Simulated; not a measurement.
# Bands by layer and vacuum level of the (110) face of TiO2 (24-atom slab), part 5 of 5

Aim: the bands that angle-resolved photoemission would see on the (110) face of TiO2 (24-atom slab), and the vacuum level.

From the literature, measured:
- Work function, sputtered TiO2(110) surface, earlier experiment: 5.3 eV (sputtered (reduced) TiO2(110) surface; Literature value for a sputtered, reduced (defective, carrier-doped) surface, not the ideal stoichiometric one). Quoted in “Electrostatic potential measurement at the Pt/TiO2 interface using electron holography”, 2021, arxiv:2104.14774.
- Band energy, valence band maximum relative to vacuum, (110) face: -7.2 eV (ultraviolet photoelectron spectroscopy; single-crystal substrate, roughness 0.3 nm; UPS onset on a substrate crystal; surface termination and cleanliness not specified in passage). “Effect of Single-Crystal TiO2/Perovskite Band Alignment on the Kinetics of Electron Extraction”, 2024, pmc:10895670.

DFT, PBE, plane-wave PAW, scalar-relativistic; PAW set soft_1.

So far, gap on the k-mesh (eV): step 3 (relaxation) 1.70; step 4 (bands by layer) 1.70.

### Step 6. Z+1 stand-in on atom 9

System of this step: Ti16O31F. The cell holds 48 atoms: 31 O, 16 Ti and 1 F. Its edges and angles: a = 5.915 Å, b = 6.494 Å, c = 28.275 Å, α = 90.0°, β = 90.0°, γ = 90.0°. It derives from TiO2. Regions: L1, 2 atoms (2 O); L2, 8 atoms (4 Ti, 1 F and 3 O); L3, 2 atoms (2 O); mid, 20 atoms (8 Ti and 12 O); rest, 16 atoms (12 O and 4 Ti). Vacuum lies along c.

The same swap on atom 9.

input.yaml

```yaml
crystal:
  lattice:
    - [5.9148, 0.0, 0.0]
    - [0.0, 6.4943515211, 0.0]
    - [0.0, 0.0, 28.2748439231]
  atoms:
    - { symbol: O, position: [0.5, 0.5, 0.7164667009] }
    - { symbol: O, position: [1.0, 0.5, 0.7164667009] }
    - { symbol: Ti, position: [0.25, 0.5, 0.6782372302], spin: -0.6 }
    - { symbol: Ti, position: [0.75, 0.5, 0.6782372302], spin: -0.6 }
    - { symbol: Ti, position: [0.5, 0.0, 0.6693645718], spin: 0.6 }
    - { symbol: Ti, position: [1.0, 0.0, 0.6693645718], spin: 0.6 }
    - { symbol: O, position: [0.25, 0.8137769085, 0.6803885846] }
    - { symbol: O, position: [0.75, 0.8137769085, 0.6803885846] }
    - { symbol: F, position: [0.25, 0.1862230915, 0.6803885846] }
    - { symbol: O, position: [0.75, 0.1862230915, 0.6803885846] }
    - { symbol: O, position: [0.5, 0.5, 0.6257174102] }
    - { symbol: O, position: [1.0, 0.5, 0.6257174102] }
    - { symbol: O, position: [0.5, 0.0, 0.6043453212] }
    - { symbol: O, position: [1.0, 0.0, 0.6043453212] }
    - { symbol: Ti, position: [0.25, 0.0, 0.557421639], spin: -0.6 }
    - { symbol: Ti, position: [0.75, 0.0, 0.557421639], spin: -0.6 }
    - { symbol: Ti, position: [0.5, 0.5, 0.557421639], spin: 0.6 }
    - { symbol: Ti, position: [1.0, 0.5, 0.557421639], spin: 0.6 }
    - { symbol: O, position: [0.25, 0.30496, 0.557421639] }
    - { symbol: O, position: [0.75, 0.30496, 0.557421639] }
    - { symbol: O, position: [0.25, 0.69504, 0.557421639] }
    - { symbol: O, position: [0.75, 0.69504, 0.557421639] }
    - { symbol: O, position: [0.5, 0.0, 0.512623573] }
    - { symbol: O, position: [1.0, 0.0, 0.512623573] }
    - { symbol: O, position: [0.5, 0.5, 0.487376427] }
    - { symbol: O, position: [1.0, 0.5, 0.487376427] }
    - { symbol: Ti, position: [0.25, 0.5, 0.442578361], spin: -0.6 }
    - { symbol: Ti, position: [0.75, 0.5, 0.442578361], spin: -0.6 }
    - { symbol: Ti, position: [0.5, 0.0, 0.442578361], spin: 0.6 }
    - { symbol: Ti, position: [1.0, 0.0, 0.442578361], spin: 0.6 }
    - { symbol: O, position: [0.25, 0.80496, 0.442578361] }
    - { symbol: O, position: [0.75, 0.80496, 0.442578361] }
    - { symbol: O, position: [0.25, 0.19504, 0.442578361] }
    - { symbol: O, position: [0.75, 0.19504, 0.442578361] }
    - { symbol: O, position: [0.5, 0.5, 0.3956546788] }
    - { symbol: O, position: [1.0, 0.5, 0.3956546788] }
    - { symbol: O, position: [0.5, 0.0, 0.3742825898] }
    - { symbol: O, position: [1.0, 0.0, 0.3742825898] }
    - { symbol: Ti, position: [0.25, 0.0, 0.3217627698], spin: -0.6 }
    - { symbol: Ti, position: [0.75, 0.0, 0.3217627698], spin: -0.6 }
    - { symbol: Ti, position: [0.5, 0.5, 0.3306354282], spin: 0.6 }
    - { symbol: Ti, position: [1.0, 0.5, 0.3306354282], spin: 0.6 }
    - { symbol: O, position: [0.25, 0.3137769085, 0.3196114154] }
    - { symbol: O, position: [0.75, 0.3137769085, 0.3196114154] }
    - { symbol: O, position: [0.25, 0.6862230915, 0.3196114154] }
    - { symbol: O, position: [0.75, 0.6862230915, 0.3196114154] }
    - { symbol: O, position: [0.5, 0.0, 0.2835332991] }
    - { symbol: O, position: [1.0, 0.0, 0.2835332991] }
magnetization:
  spin_polarized: true
kpoints:
  mp_grid: { grid: [6, 4, 1] }
scf:
  occupations: { method: fermi_dirac, width: 0.02 }
  n_extra_bands: 20
hamiltonian:
  xc: pbe
  pseudopotentials: { kind: paw, paw: { folder: soft_1 } }
output:
  forces: true
  write_potential: true
  volumetric_format: []
efield:
  axis: 3
  dipole_correction: true
```

The run is started by

```console
$ dft run input.yaml --threads 4 --pin off --max-ram 14336MiB --backend cpu --events-out ev --progress --plain --runs-dir out
```

Numbers of over 12 decimals in the logs are rounded to 6 here.

Output:

```text
[...]
Crystal: 48 atoms, lattice volume = 1086.116 Å³
Basis set: ecut = 420 eV, 21237 PW (Γ), exchange–correlation on 80×90×384 points (8 copies of the dense FFT grid, shifted against one another)
Bands: 213, of which v1, the nominal top of the filled ones, is band 193 counted from 1 (192 counted from 0)
[...]
k-point 1 ↑: bands = [... 189 lower, 0.1267, 0.2216, 0.3738, 2.2182, 2.2894, 2.3303, 2.4233, 2.5544, ... 16 higher]
  k-point 2 ↑: bands = [... 189 lower, -0.0474, 0.1988, 0.2054, 2.2401, 2.3024, 2.3541, 2.3845, 2.4733, ... 16 higher]
  k-point 11 ↓: bands = [... 189 lower, -0.0905, 0.1584, 0.1585, 2.5541, 2.5780, 2.6576, 2.6903, 2.7009, ... 16 higher]
[key lines of the parts left out:]
SCF converged after 23 iterations
Magnetization: 0.9699 μB (192.9850 up, 192.0150 down)
Free energy (F): -58455.489340 eV
Fermi energy:    2.237250 eV
Dipole field:    D = 0.033299 V/Å  (p = 0.199867 e·Å, saw-weighted, corrected)
Work function:   Φ+ = 4.7476 eV   Φ− = 5.6892 eV
```

Wall time 15 min (4 threads of Intel Xeon at 2.50GHz (Skylake/Cascade Lake), shared host); peak memory 6.5 GiB; 58 min of CPU time.

Numbers from this step:

| Quantity | Value |
| --- | --- |
| free energy | -58455.4893 eV |
| energy at zero smearing | -58455.4836 eV |
| smearing term TS | 0.01151 eV |
| Fermi energy | 2.237 eV |
| magnetization | 0.9699 μB |
| absolute magnetization | 1.163 μB |
| symmetry operations | 2 |

The cell carries a net spin moment of 0.97 μB and an absolute one of 1.16 μB.

### Step 7. Z+1 stand-in on atom 3

System of this step: Ti15VO32. The cell holds 48 atoms: 32 O, 1 V and 15 Ti. Cell: a = 5.915 Å, b = 6.494 Å, c = 28.275 Å, α = 90.0°, β = 90.0°, γ = 90.0°. It derives from TiO2. Regions: L1, 2 atoms (2 O); L2, 8 atoms (1 V, 3 Ti and 4 O); L3, 2 atoms (2 O); mid, 20 atoms (8 Ti and 12 O); rest, 16 atoms (12 O and 4 Ti). Vacuum lies along c.

The same swap on atom 3.

input.yaml, as its differences from that of step 6:

```diff
@@ -8,3 +8,3 @@
     - { symbol: O, position: [1.0, 0.5, 0.7164667009] }
-    - { symbol: Ti, position: [0.25, 0.5, 0.6782372302], spin: -0.6 }
+    - { symbol: V, position: [0.25, 0.5, 0.6782372302], spin: -0.6 }
     - { symbol: Ti, position: [0.75, 0.5, 0.6782372302], spin: -0.6 }
@@ -14,3 +14,3 @@
     - { symbol: O, position: [0.75, 0.8137769085, 0.6803885846] }
-    - { symbol: F, position: [0.25, 0.1862230915, 0.6803885846] }
+    - { symbol: O, position: [0.25, 0.1862230915, 0.6803885846] }
     - { symbol: O, position: [0.75, 0.1862230915, 0.6803885846] }
```

Output:

```text
[...]
Crystal: 48 atoms, lattice volume = 1086.116 Å³
Basis set: ecut = 420 eV, 21237 PW (Γ), exchange–correlation on 80×90×384 points (8 copies of the dense FFT grid, shifted against one another)
Bands: 213, of which v1, the nominal top of the filled ones, is band 193 counted from 1 (192 counted from 0)
[...]
k-point 1 ↑: bands = [... 189 lower, -0.0944, -0.0334, 0.1596, 2.0631, 2.0768, 2.2944, 2.3485, 2.5125, ... 16 higher]
  k-point 2 ↑: bands = [... 189 lower, -0.1622, -0.0565, -0.0477, 2.0759, 2.0864, 2.1490, 2.1767, 2.3717, ... 16 higher]
  k-point 11 ↓: bands = [... 189 lower, -0.2377, -0.0933, -0.0932, 1.7873, 2.2050, 2.4263, 2.4406, 2.4690, ... 16 higher]
[key lines of the parts left out:]
SCF converged after 18 iterations
Magnetization: -0.9771 μB (192.0114 up, 192.9886 down)
Free energy (F): -58625.929845 eV
Fermi energy:    1.984402 eV
Dipole field:    D = 0.011750 V/Å  (p = 0.070526 e·Å, saw-weighted, corrected)
Work function:   Φ+ = 5.3562 eV   Φ− = 5.6884 eV
```

It took 12 min on 4 threads; peak memory 6.5 GiB; 44 min of CPU time.

This step gave:

- free energy: -58625.9298 eV
- energy at zero smearing: -58625.9280 eV
- smearing term TS: 0.003711 eV
- Fermi energy: 1.984 eV
- gap by band count: 0.06626 eV
- magnetization: -0.9771 μB
- absolute magnetization: 1.225 μB
- symmetry operations: 4

The cell carries a net spin moment of 0.98 μB and an absolute one of 1.23 μB.

### Step 8. Z+1 stand-in on atom 11

System of this step: Ti16O31F. The cell holds 48 atoms: 31 O, 16 Ti and 1 F. Its edges and angles: a = 5.915 Å, b = 6.494 Å, c = 28.275 Å, α = 90.0°, β = 90.0°, γ = 90.0°. It derives from TiO2. Regions: L1, 2 atoms (2 O); L2, 8 atoms (4 Ti and 4 O); L3, 2 atoms (1 F and 1 O); mid, 20 atoms (8 Ti and 12 O); rest, 16 atoms (12 O and 4 Ti). Vacuum lies along c.

The same swap on atom 11.

input.yaml, as its differences from that of step 7:

```diff
@@ -8,3 +8,3 @@
     - { symbol: O, position: [1.0, 0.5, 0.7164667009] }
-    - { symbol: V, position: [0.25, 0.5, 0.6782372302], spin: -0.6 }
+    - { symbol: Ti, position: [0.25, 0.5, 0.6782372302], spin: -0.6 }
     - { symbol: Ti, position: [0.75, 0.5, 0.6782372302], spin: -0.6 }
@@ -16,3 +16,3 @@
     - { symbol: O, position: [0.75, 0.1862230915, 0.6803885846] }
-    - { symbol: O, position: [0.5, 0.5, 0.6257174102] }
+    - { symbol: F, position: [0.5, 0.5, 0.6257174102] }
     - { symbol: O, position: [1.0, 0.5, 0.6257174102] }
```

Output:

```text
[...]
Crystal: 48 atoms, lattice volume = 1086.116 Å³
Basis set: ecut = 420 eV, 21237 PW (Γ), exchange–correlation on 80×90×384 points (8 copies of the dense FFT grid, shifted against one another)
Bands: 213, of which v1, the nominal top of the filled ones, is band 193 counted from 1 (192 counted from 0)
[...]
k-point 1 ↑: bands = [... 189 lower, 0.1280, 0.2111, 0.3333, 2.2236, 2.3234, 2.3484, 2.3971, 2.5240, ... 16 higher]
  k-point 2 ↑: bands = [... 189 lower, -0.0717, 0.1873, 0.1882, 2.1463, 2.2358, 2.3202, 2.3407, 2.3930, ... 16 higher]
  k-point 11 ↓: bands = [... 189 lower, -0.0937, 0.1470, 0.1471, 2.3253, 2.4449, 2.5127, 2.6063, 2.6716, ... 16 higher]
[key lines of the parts left out:]
SCF converged after 28 iterations
Magnetization: 0.5295 μB (192.7647 up, 192.2353 down)
Free energy (F): -58456.342565 eV
Fermi energy:    2.245226 eV
Dipole field:    D = 0.028834 V/Å  (p = 0.173069 e·Å, saw-weighted, corrected)
Work function:   Φ+ = 4.8703 eV   Φ− = 5.6856 eV
```

The job ended after 17 min (4 threads; peak memory 6.5 GiB; 65 min of CPU time).

Numbers from this step:

```
free energy             : -58456.3426 eV
energy at zero smearing : -58456.3332 eV
smearing term TS        : 0.01877 eV
Fermi energy            : 2.245 eV
magnetization           : 0.5295 μB
absolute magnetization  : 0.9603 μB
```

The cell carries a net spin moment of 0.53 μB and an absolute one of 0.96 μB.

### Step 9. Z+1 stand-in on atom 19

System of this step: Ti16O31F. The cell holds 48 atoms: 31 O, 16 Ti and 1 F. Its edges and angles: a = 5.915 Å, b = 6.494 Å, c = 28.275 Å, α = 90.0°, β = 90.0°, γ = 90.0°. It derives from TiO2. Regions: L1, 2 atoms (2 O); L2, 8 atoms (4 Ti and 4 O); L3, 2 atoms (2 O); mid, 20 atoms (8 Ti, 1 F and 11 O); rest, 16 atoms (12 O and 4 Ti). Vacuum lies along c.

The same swap on atom 19.

input.yaml, as its differences from that of step 8:

```diff
@@ -16,3 +16,3 @@
     - { symbol: O, position: [0.75, 0.1862230915, 0.6803885846] }
-    - { symbol: F, position: [0.5, 0.5, 0.6257174102] }
+    - { symbol: O, position: [0.5, 0.5, 0.6257174102] }
     - { symbol: O, position: [1.0, 0.5, 0.6257174102] }
@@ -24,3 +24,3 @@
     - { symbol: Ti, position: [1.0, 0.5, 0.557421639], spin: 0.6 }
-    - { symbol: O, position: [0.25, 0.30496, 0.557421639] }
+    - { symbol: F, position: [0.25, 0.30496, 0.557421639] }
     - { symbol: O, position: [0.75, 0.30496, 0.557421639] }
```

Output:

```text
[...]
Crystal: 48 atoms, lattice volume = 1086.116 Å³
Basis set: ecut = 420 eV, 21237 PW (Γ), exchange–correlation on 80×90×384 points (8 copies of the dense FFT grid, shifted against one another)
Bands: 213, of which v1, the nominal top of the filled ones, is band 193 counted from 1 (192 counted from 0)
[...]
k-point 1 ↑: bands = [... 189 lower, -0.0408, 0.0371, 0.1408, 2.1784, 2.2462, 2.2598, 2.3495, 2.3821, ... 16 higher]
  k-point 2 ↑: bands = [... 189 lower, -0.2514, 0.0015, 0.0144, 2.1515, 2.2252, 2.2771, 2.3361, 2.3563, ... 16 higher]
  k-point 11 ↓: bands = [... 189 lower, -0.2666, -0.0343, -0.0318, 2.2756, 2.2867, 2.3273, 2.3612, 2.4950, ... 16 higher]
[key lines of the parts left out:]
SCF converged after 22 iterations
Magnetization: -0.7457 μB (192.1272 up, 192.8728 down)
Free energy (F): -58455.706938 eV
Fermi energy:    2.105128 eV
Dipole field:    D = 0.012008 V/Å  (p = 0.072077 e·Å, saw-weighted, corrected)
Work function:   Φ+ = 5.3180 eV   Φ− = 5.6576 eV
```

The job ended after 14 min (4 threads; peak memory 6.5 GiB; 52 min of CPU time).

Numbers from this step:

```yaml
free_energy: -58455.7069 eV
energy_at_zero_smearing: -58455.7018 eV
smearing_term_ts: 0.01024 eV
fermi_energy: 2.105 eV
magnetization: -0.7457 μB
absolute_magnetization: 0.8867 μB
symmetry_operations: 2
```

The cell carries a net spin moment of 0.75 μB and an absolute one of 0.89 μB.

### Step 10. Z+1 stand-in on atom 15

System of this step: Ti15VO32. The cell holds 48 atoms: 32 O, 15 Ti and 1 V. Its edges and angles: a = 5.915 Å, b = 6.494 Å, c = 28.275 Å, α = 90.0°, β = 90.0°, γ = 90.0°. It derives from TiO2. Regions: L1, 2 atoms (2 O); L2, 8 atoms (4 Ti and 4 O); L3, 2 atoms (2 O); mid, 20 atoms (1 V, 7 Ti and 12 O); rest, 16 atoms (12 O and 4 Ti). Vacuum lies along c.

The same swap on atom 15.

input.yaml, as its differences from that of step 9:

```diff
@@ -20,3 +20,3 @@
     - { symbol: O, position: [1.0, 0.0, 0.6043453212] }
-    - { symbol: Ti, position: [0.25, 0.0, 0.557421639], spin: -0.6 }
+    - { symbol: V, position: [0.25, 0.0, 0.557421639], spin: -0.6 }
     - { symbol: Ti, position: [0.75, 0.0, 0.557421639], spin: -0.6 }
@@ -24,3 +24,3 @@
     - { symbol: Ti, position: [1.0, 0.5, 0.557421639], spin: 0.6 }
-    - { symbol: F, position: [0.25, 0.30496, 0.557421639] }
+    - { symbol: O, position: [0.25, 0.30496, 0.557421639] }
     - { symbol: O, position: [0.75, 0.30496, 0.557421639] }
```

Output:

```text
[...]
Crystal: 48 atoms, lattice volume = 1086.116 Å³
Basis set: ecut = 420 eV, 21237 PW (Γ), exchange–correlation on 80×90×384 points (8 copies of the dense FFT grid, shifted against one another)
Bands: 213, of which v1, the nominal top of the filled ones, is band 193 counted from 1 (192 counted from 0)
[...]
k-point 1 ↑: bands = [... 189 lower, -0.1654, -0.1370, 0.0464, 1.8433, 1.8799, 1.9238, 2.1268, 2.3026, ... 16 higher]
  k-point 2 ↑: bands = [... 189 lower, -0.2313, -0.1621, -0.1597, 1.6965, 1.8990, 1.9343, 2.0394, 2.1519, ... 16 higher]
  k-point 11 ↓: bands = [... 189 lower, -0.2412, -0.2103, -0.2025, 1.0949, 1.3938, 1.4498, 2.3146, 2.3236, ... 16 higher]
[key lines of the parts left out:]
SCF converged after 21 iterations
Magnetization: -1.0000 μB (192.0000 up, 193.0000 down)
Free energy (F): -58625.775191 eV
Fermi energy:    1.174839 eV
Dipole field:    D = -0.000439 V/Å  (p = -0.002632 e·Å, saw-weighted, corrected)
Work function:   Φ+ = 6.3982 eV   Φ− = 6.3859 eV
```

Wall time 14 min (4 threads); peak memory 6.5 GiB; 54 min of CPU time.

This step gave:

| Quantity | Value |
| --- | --- |
| free energy | -58625.7752 eV |
| energy at zero smearing | -58625.7749 eV |
| smearing term TS | 6.71e-4 eV |
| Fermi energy | 1.175 eV |
| gap by band count | 0.1325 eV |
| magnetization | -1.0000 μB |
| absolute magnetization | 1.281 μB |
| symmetry operations | 4 |

The cell carries a net spin moment of 1.00 μB and an absolute one of 1.28 μB.

### Step 11. Shifts from the Z+1 runs

An atom with a screened core hole acts like the next element, so the difference of two such total energies is the shift between the two sites; positive is more bound. Shifts count from the last listed atom of each element.

```csv
atom,region,replaced by,shell meant,free energy (eV),shift (eV)
O1,layer 1,F,1s,-58456.198,-0.49
O9,layer 2,F,1s,-58455.489,+0.22
O11,layer 3,F,1s,-58456.343,-0.64
O19,middle,F,1s,-58455.707,+0.00
Ti3,layer 2,V,2p,-58625.930,-0.15
Ti15,middle,V,2p,-58625.775,+0.00
```

The stand-in's nearest image is 5.9 Å away. The method gives no absolute levels and the same shift for every shell of an atom.

### Step 12. Summary of results

```yaml
ionisation_potential: 7.35 eV
electron_affinity_kohn_sham: 5.65 eV
ti_3d_centre_of_the_filled_part_above_minus_10_ev_from_the_plotted_curve_middle: -3.58 eV
o_core_shifts_among_the_listed_atoms_from_the_last_listed_one: -0.64 to +0.22 eV
ti_core_shifts_among_the_listed_atoms_from_the_last_listed_one: -0.15 to +0.00 eV
```

The valence top of the (110) face of TiO2 (24-atom slab) lies 7.35 eV below the vacuum and the lowest empty level 5.65 eV. Only the strongest levels a point were stored, too few to count surface states. Core shifts by the Z+1 route: O -0.64 to +0.22 eV; Ti -0.15 to +0.00 eV. Among the sites run, the most bound O 1s level is that of O9 (layer 2), bonded to 3 Ti; the least bound, 0.85 eV shallower, that of O11 (layer 3), bonded to 3 Ti. Among the sites run, the most bound Ti 2p level is that of Ti15 (middle), bonded to 6 O; the least bound, 0.15 eV shallower, that of Ti3 (layer 2), bonded to 6 O. At 21.2 eV the valence spectrum has its highest listed peaks within 10.8 eV at 0.8 eV (O 2p), 2.2 eV (O 2p) and 4.1 eV (O 2p). At 1486.7 eV the valence spectrum has its highest listed peaks within 13 eV at 0.9 eV (O 2p), 2.2 eV (O 2p) and 4.1 eV (O 2p), and the deeper O 2s line at 16.8 eV is higher still. The shell named is the one with most of the intensity, cross sections included, not always the one with most states there. In the main run, from 1486.7 eV towards hard X-rays the O 2s share grows by 11 points, as its cross section falls more slowly with photon energy than those of the shells it gains on. No difference from the measured values is worked out, since they weren't matched one to one with these outputs. The slab's own atoms span 12.2 Å, so bulk bands appear as a few quantum-well levels, and states of the two faces can mix. The affinity uses the Kohn–Sham gap, which is too small, so the true affinity is lower and the true ionisation potential usually higher.

[Logs are printed without paths, hosts, clocks, repeated set-up lines and the standing remarks that a program may print on its own settings, such as how far it seeks lower states.]

[Hosts, paths, dates, database ids (printed as entryN), source tags and the programs' standing remarks are cut or masked in the printed files.]

[Maps of the electrostatic potential energy from the program leave out the sawtooth potential of an applied field or a dipole correction, so their vacuum need not be flat; work functions include it.]
